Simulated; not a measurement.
# Preparing BiBrO (P4/nmm) as a host crystal, part 2 of 2

Aim: the runs on the perfect crystal BiBrO (P4/nmm) that a defect calculation needs first.

Plane-wave PAW DFT, PBEsol; single point of the host's primitive cell on a dense mesh (the session's first sound run).

So far: The starting structure; Primitive cell on a dense mesh; Self-consistent run; Defect free supercell relaxed from its symmetric sites.

## (5) Defect free supercell relaxed from displaced atoms

This step: plane-wave PAW DFT, PBEsol; relaxation of the defect-free supercell from random displacements, a test of the host's stability.

Input file pristine.rattled/input.yaml:

```yaml
crystal:
  lattice:
    - [7.8101504229, 7.8101504229, 0.0]
    - [-7.8101504229, 7.8101504229, 0.0]
    - [0.0, 0.0, 8.3389977327]
  atoms:
    - { symbol: Bi, position: [0.125, 0.125, 0.849602579] }
    - { symbol: Bi, position: [0.375, 0.375, 0.849602579] }
    - { symbol: Bi, position: [0.125, 0.375, 0.150397421] }
    - { symbol: Bi, position: [0.375, 0.125, 0.150397421] }
    - { symbol: Br, position: [0.125, 0.375, 0.6641212579] }
    - { symbol: Br, position: [0.375, 0.125, 0.6641212579] }
    - { symbol: Br, position: [0.125, 0.125, 0.3358787421] }
    - { symbol: Br, position: [0.375, 0.375, 0.3358787421] }
    - { symbol: O, position: [0.0, 0.0, 0.0] }
    - { symbol: O, position: [0.25, 0.25, 0.0] }
    - { symbol: O, position: [0.0, 0.25, 0.0] }
    - { symbol: O, position: [0.25, 0.0, 0.0] }
    - { symbol: Bi, position: [0.125, 0.625, 0.849602579] }
    - { symbol: Bi, position: [0.375, 0.875, 0.849602579] }
    - { symbol: Bi, position: [0.125, 0.875, 0.150397421] }
    - { symbol: Bi, position: [0.375, 0.625, 0.150397421] }
    - { symbol: Br, position: [0.125, 0.875, 0.6641212579] }
    - { symbol: Br, position: [0.375, 0.625, 0.6641212579] }
    - { symbol: Br, position: [0.125, 0.625, 0.3358787421] }
    - { symbol: Br, position: [0.375, 0.875, 0.3358787421] }
    - { symbol: O, position: [0.0, 0.5, 0.0] }
    - { symbol: O, position: [0.25, 0.75, 0.0] }
    - { symbol: O, position: [0.0, 0.75, 0.0] }
    - { symbol: O, position: [0.25, 0.5, 0.0] }
    - { symbol: Bi, position: [0.625, 0.125, 0.849602579] }
    - { symbol: Bi, position: [0.875, 0.375, 0.849602579] }
    - { symbol: Bi, position: [0.625, 0.375, 0.150397421] }
    - { symbol: Bi, position: [0.875, 0.125, 0.150397421] }
    - { symbol: Br, position: [0.625, 0.375, 0.6641212579] }
    - { symbol: Br, position: [0.875, 0.125, 0.6641212579] }
    - { symbol: Br, position: [0.625, 0.125, 0.3358787421] }
    - { symbol: Br, position: [0.875, 0.375, 0.3358787421] }
    - { symbol: O, position: [0.5, 0.0, 0.0] }
    - { symbol: O, position: [0.75, 0.25, 0.0] }
    - { symbol: O, position: [0.5, 0.25, 0.0] }
    - { symbol: O, position: [0.75, 0.0, 0.0] }
    - { symbol: Bi, position: [0.625, 0.625, 0.849602579] }
    - { symbol: Bi, position: [0.875, 0.875, 0.849602579] }
    - { symbol: Bi, position: [0.625, 0.875, 0.150397421] }
    - { symbol: Bi, position: [0.875, 0.625, 0.150397421] }
    - { symbol: Br, position: [0.625, 0.875, 0.6641212579] }
    - { symbol: Br, position: [0.875, 0.625, 0.6641212579] }
    - { symbol: Br, position: [0.625, 0.625, 0.3358787421] }
    - { symbol: Br, position: [0.875, 0.875, 0.3358787421] }
    - { symbol: O, position: [0.5, 0.5, 0.0] }
    - { symbol: O, position: [0.75, 0.75, 0.0] }
    - { symbol: O, position: [0.5, 0.75, 0.0] }
    - { symbol: O, position: [0.75, 0.5, 0.0] }
basis:
  ecutwfc: 420
  xc_grid: 2
hamiltonian:
  xc: pbesol
kpoints:
  mp_grid: { grid: [1, 1, 1] }
scf:
  occupations: { method: fermi_dirac, width: 0.01 }
  max_iter: 80
output:
  forces: true
relax:
  f_tol: 0.01
  max_steps: 120
  random_displacement: { amplitude: 0.08, seed: 57 }
checkpoint:
  write: "../pristine.rattled.run"
  compress: false
  write_wavefunctions: false
  write_every: 100000
```

The run is started by

```bash
$ dft run input.yaml --threads 4 --pin off --max-ram 7536MiB --backend cpu --events-out ev --progress --plain --runs-dir out
```

Numbers of over 12 decimals in the logs are rounded to 6 here.

Output:

```text
[...]
Crystal: 48 atoms, lattice volume = 1017.332 Å³
Basis set: ecut = 420 eV, 19855 PW (Γ), exchange–correlation on 150×150×120 points (8 copies of the dense FFT grid, shifted against one another)
Bands: 272, of which v1, the nominal top of the filled ones, is band 224 counted from 1 (223 counted from 0)
Symmetry: 1 space group operations
k-points: 1
[...]
SCF iter   1: F=—  HF=-248642.121062 eV  |F-HF|=—  |Δ(HF+E_count)|=         —  Δρ=8.00e-3  dr2=5.23e-1  ethr=1.77e-3  ⟨swp⟩=7.0  Hψ=1110  notcnv=0
[...]
SCF iter   9: F=-248641.993716 eV  HF=-248641.993716 eV  |F-HF|=3.44e-8  |Δ(HF+E_count)|=   2.07e-7  Δρ=3.20e-6  dr2=1.11e-7  ethr=5.58e-10  ⟨swp⟩=4.0  Hψ=739  notcnv=0
SCF 1 converged in 9 iterations: F = -248641.993716 eV  dr2 = 1.11e-7
[...]
relax step   1: F+E_penalty+E_count = -248641.99371632 eV  Δ(F+E_penalty+E_count) = +0.000e0 eV  max|allowed force component| = 1.359e0 eV/Å  Δτ_max = 0.0000 Å  (9 SCF iters, dr2 threshold 2.50e-6 eV, accepted)
[...]
relax step   2: F+E_penalty+E_count = -248642.37240485 eV  Δ(F+E_penalty+E_count) = -3.787e-1 eV  max|allowed force component| = 1.205e0 eV/Å  Δτ_max = 0.1948 Å  (6 SCF iters, dr2 threshold 1.00e-4 eV, accepted)
relax step   3: F+E_penalty+E_count = -248643.06912486 eV  Δ(F+E_penalty+E_count) = -6.967e-1 eV  max|allowed force component| = 4.773e-2 eV/Å  Δτ_max = 0.1286 Å  (6 SCF iters, dr2 threshold 9.07e-5 eV, accepted)
relax step   4: F+E_penalty+E_count = -248643.06916993 eV  Δ(F+E_penalty+E_count) = -4.507e-5 eV  max|allowed force component| = 4.804e-2 eV/Å  Δτ_max = 0.0000 Å  (5 SCF iters, accepted)
relax step   5: F+E_penalty+E_count = -248643.07041220 eV  Δ(F+E_penalty+E_count) = -1.242e-3 eV  max|allowed force component| = 4.668e-3 eV/Å  Δτ_max = 0.0066 Å  (6 SCF iters, dr2 threshold 1.44e-7 eV, accepted)
[...]
SCF iter   7: F=-248643.070412 eV  HF=-248643.070412 eV  |F-HF|=1.16e-10  |Δ(HF+E_count)|=  2.91e-11  Δρ=2.66e-8  dr2=2.65e-12  ethr=1.00e-12  ⟨swp⟩=2.0  Hψ=602  notcnv=0
SCF 6 converged in 7 iterations: F = -248643.070412 eV  dr2 = 2.65e-12
relax step   6: F+E_penalty+E_count = -248643.07041220 eV  Δ(F+E_penalty+E_count) = -4.075e-10 eV  max|allowed force component| = 4.670e-3 eV/Å  Δτ_max = 0.0000 Å  (7 SCF iters, accepted)
SCF converged after 7 iterations
Free energy (F): -248643.070412 eV
[...]
Internal energy: -248643.070412 eV  (E = F + TS)
E sigma→0 (E₀):  -248643.070412 eV
Fermi energy:    8.173270 eV
[...]
--- Forces (eV/Å), atoms counted from 1 ---
  atom   1  Bi    -0.00066421     0.00066233     0.00239078
  atom   2  Bi    -0.00025460    -0.00036108     0.00340621
  atom   3  Bi     0.00087159     0.00049219    -0.00209248
  atom   4  Bi     0.00128110    -0.00000848    -0.00310478
  atom   5  Br    -0.00003472     0.00016339    -0.00048186
  atom   6  Br    -0.00074467    -0.00027022    -0.00150730
  atom   7  Br     0.00021612     0.00053896     0.00048788
  atom   8  Br    -0.00031359     0.00093127     0.00056992
  atom   9  O     -0.00082833    -0.00011861    -0.00041745
  atom  10  O     -0.00138058     0.00010137    -0.00028652
  atom  11  O      0.00022448    -0.00098867    -0.00005128
  atom  12  O      0.00044293     0.00004724     0.00071711
  atom  13  Bi     0.00029071    -0.00073174     0.00216082
  atom  14  Bi     0.00027474    -0.00070867     0.00467026
  atom  15  Bi     0.00043731     0.00055597    -0.00179022
  atom  16  Bi     0.00000825     0.00054579    -0.00297220
  atom  17  Br    -0.00025086    -0.00013392    -0.00095225
  atom  18  Br    -0.00023272    -0.00019535    -0.00066391
  atom  19  Br     0.00025938     0.00001927     0.00100668
  atom  20  Br    -0.00067496     0.00002561     0.00078001
  atom  21  O      0.00018773     0.00007169    -0.00048832
  atom  22  O     -0.00037705     0.00102176    -0.00003912
  atom  23  O      0.00013923    -0.00082273    -0.00000676
  atom  24  O     -0.00022033    -0.00092534    -0.00040923
  atom  25  Bi    -0.00068591     0.00007199     0.00241848
  atom  26  Bi     0.00026471     0.00093547     0.00367562
  atom  27  Bi     0.00050709     0.00011948    -0.00136730
  atom  28  Bi    -0.00025792    -0.00002645    -0.00404834
  atom  29  Br    -0.00021748    -0.00056260    -0.00131844
  atom  30  Br     0.00020082    -0.00094609    -0.00130156
  atom  31  Br     0.00044573    -0.00048130    -0.00013918
  atom  32  Br    -0.00048131    -0.00025071     0.00034805
  atom  33  O     -0.00021514     0.00003209     0.00031548
  atom  34  O      0.00086274    -0.00046123     0.00006829
  atom  35  O      0.00054425     0.00011200    -0.00065883
  atom  36  O      0.00026020     0.00063055    -0.00059571
  atom  37  Bi     0.00035473    -0.00057131     0.00233724
  atom  38  Bi     0.00002359     0.00057388     0.00436031
  atom  39  Bi     0.00009388    -0.00008923    -0.00151327
  atom  40  Bi    -0.00046760     0.00005868    -0.00299045
  atom  41  Br    -0.00037111     0.00018484    -0.00075496
  atom  42  Br     0.00004080    -0.00110342    -0.00078964
  atom  43  Br     0.00035379     0.00082525    -0.00005505
  atom  44  Br     0.00089790     0.00057716     0.00152210
  atom  45  O      0.00009739     0.00067142    -0.00033336
  atom  46  O      0.00005183    -0.00001039     0.00069559
  atom  47  O     -0.00067736     0.00002684    -0.00056526
  atom  48  O     -0.00028232    -0.00022895    -0.00023368
  max |Σ_I F_I| component: 2.17e-6 eV/Å
--- Relaxed structure (6 steps of the walk, 6 accepted, 0 SCFs on fresh bases) ---
  F+E_penalty+E_count = -248643.07041220 eV   max|allowed force component| = 4.670e-3 eV/Å
  atoms:
    - { symbol: Bi, position: [0.125484, 0.124771, 0.851306] }
    - { symbol: Bi, position: [0.375490, 0.374781, 0.851297] }
    - { symbol: Bi, position: [0.125467, 0.374789, 0.151149] }
    - { symbol: Bi, position: [0.375468, 0.124797, 0.151174] }
    - { symbol: Br, position: [0.125502, 0.374780, 0.662575] }
    - { symbol: Br, position: [0.375531, 0.124741, 0.662602] }
    - { symbol: Br, position: [0.125470, 0.124768, 0.339904] }
    - { symbol: Br, position: [0.375474, 0.374720, 0.339909] }
    - { symbol: O, position: [0.000493, -0.000207, 0.001240] }
    - { symbol: O, position: [0.250502, 0.249757, 0.001240] }
    - { symbol: O, position: [0.000495, 0.249803, 0.001224] }
    - { symbol: O, position: [0.250487, -0.000234, 0.001205] }
    - { symbol: Bi, position: [0.125502, 0.624791, 0.851302] }
    - { symbol: Bi, position: [0.375497, 0.874791, 0.851266] }
    - { symbol: Bi, position: [0.125482, 0.874781, 0.151133] }
    - { symbol: Bi, position: [0.375483, 0.624778, 0.151175] }
    - { symbol: Br, position: [0.125508, 0.874780, 0.662570] }
    - { symbol: Br, position: [0.375504, 0.624762, 0.662561] }
    - { symbol: Br, position: [0.125479, 0.624787, 0.339872] }
    - { symbol: Br, position: [0.375508, 0.874744, 0.339882] }
    - { symbol: O, position: [0.000487, 0.499804, 0.001245] }
    - { symbol: O, position: [0.250492, 0.749763, 0.001229] }
    - { symbol: O, position: [0.000490, 0.749804, 0.001211] }
    - { symbol: O, position: [0.250501, 0.499769, 0.001228] }
    - { symbol: Bi, position: [0.625495, 0.124779, 0.851329] }
    - { symbol: Bi, position: [0.875473, 0.374780, 0.851285] }
    - { symbol: Bi, position: [0.625477, 0.374795, 0.151156] }
    - { symbol: Bi, position: [0.875491, 0.124789, 0.151195] }
    - { symbol: Br, position: [0.625524, 0.374797, 0.662608] }
    - { symbol: Br, position: [0.875514, 0.124835, 0.662599] }
    - { symbol: Br, position: [0.625503, 0.124811, 0.339922] }
    - { symbol: Br, position: [0.875525, 0.374800, 0.339917] }
    - { symbol: O, position: [0.500489, -0.000226, 0.001217] }
    - { symbol: O, position: [0.750494, 0.249811, 0.001236] }
    - { symbol: O, position: [0.500486, 0.249776, 0.001262] }
    - { symbol: O, position: [0.750485, -0.000204, 0.001251] }
    - { symbol: Bi, position: [0.625488, 0.624796, 0.851307] }
    - { symbol: Bi, position: [0.875480, 0.874781, 0.851273] }
    - { symbol: Bi, position: [0.625479, 0.874788, 0.151150] }
    - { symbol: Bi, position: [0.875491, 0.624781, 0.151158] }
    - { symbol: Br, position: [0.625502, 0.874773, 0.662566] }
    - { symbol: Br, position: [0.875524, 0.624847, 0.662570] }
    - { symbol: Br, position: [0.625463, 0.624767, 0.339922] }
    - { symbol: Br, position: [0.875449, 0.874821, 0.339853] }
    - { symbol: O, position: [0.500483, 0.499770, 0.001231] }
    - { symbol: O, position: [0.750493, 0.749799, 0.001204] }
    - { symbol: O, position: [0.500492, 0.749764, 0.001242] }
    - { symbol: O, position: [0.750495, 0.499802, 0.001243] }
```

Run time: 16 s. Hardware: 4 threads of Intel Xeon Platinum 8559C (Emerald Rapids), shared host; peak memory 1.2 GiB; 59 s of CPU time.

The steps of the relaxation:

```
step  energy less that of the first step (eV)  largest force component (eV/Å)
   1                                   0.0000                          1.3587
   2                                  -0.3787                          1.2048
   3                                  -1.0754                          0.0477
   4                                  -1.0755                          0.0480
   5                                  -1.0767                          0.0047
   6                                  -1.0767                          0.0047
```

The atoms that moved most (Å, from the sites as typed, ahead of the random displacement, the mean shift of all atoms taken out):

```
atom     dx      dy      dz  length
Br43  0.000   0.000   0.023   0.023
Br31  0.000   0.000   0.023   0.023
Br32  0.000   0.000   0.023   0.023
 Br8  0.000  -0.001   0.023   0.023
Br18  0.000   0.000  -0.023   0.023
 Br7  0.000   0.000   0.023   0.023
Br41  0.000   0.000  -0.023   0.023
Br42  0.000   0.001  -0.023   0.023
```

The relaxation ends 22 meV an atom lower than the displaced start, with a largest force component of 0.0047 eV/Å.

## (6) Outcome

- supercell relaxed in its symmetry less the displaced and relaxed one: 0.000 eV
- energy an atom at the zone centre alone less that on the dense mesh: 0.035 eV

What this shows: Step 4: From the first step to the last the energy fell by 0.024 eV, and the largest move was 0.023 Å (Br5 and 15 other atoms alike). Step 5: The energy fell by 1.077 eV from the randomly displaced start; against the sites as typed, Br43 ends farthest off, by 0.02 Å, once the mean shift is taken out. The displaced cell ends within 0.01 eV of the symmetric one relaxed in its symmetry, so no lower structure shows in this supercell. All at zero temperature.

[Logs are printed without paths, hosts, clocks, repeated set-up lines and the standing remarks that a program may print on its own settings, such as how far it seeks lower states.]

[Hosts, paths, dates, database ids (printed as entryN), source tags and the programs' standing remarks are cut or masked in the printed files.]

[Runs of the host that timed out are not shown.]

[For some hosts the program warned that the k-mesh of the response run may be too coarse for force constants and the static dielectric constant; such warnings are not always shown.]

[The program warned that the k-mesh of a response run behind this text may be too coarse: force constants, and the static dielectric constant and all else formed from them, are not shown converged.]
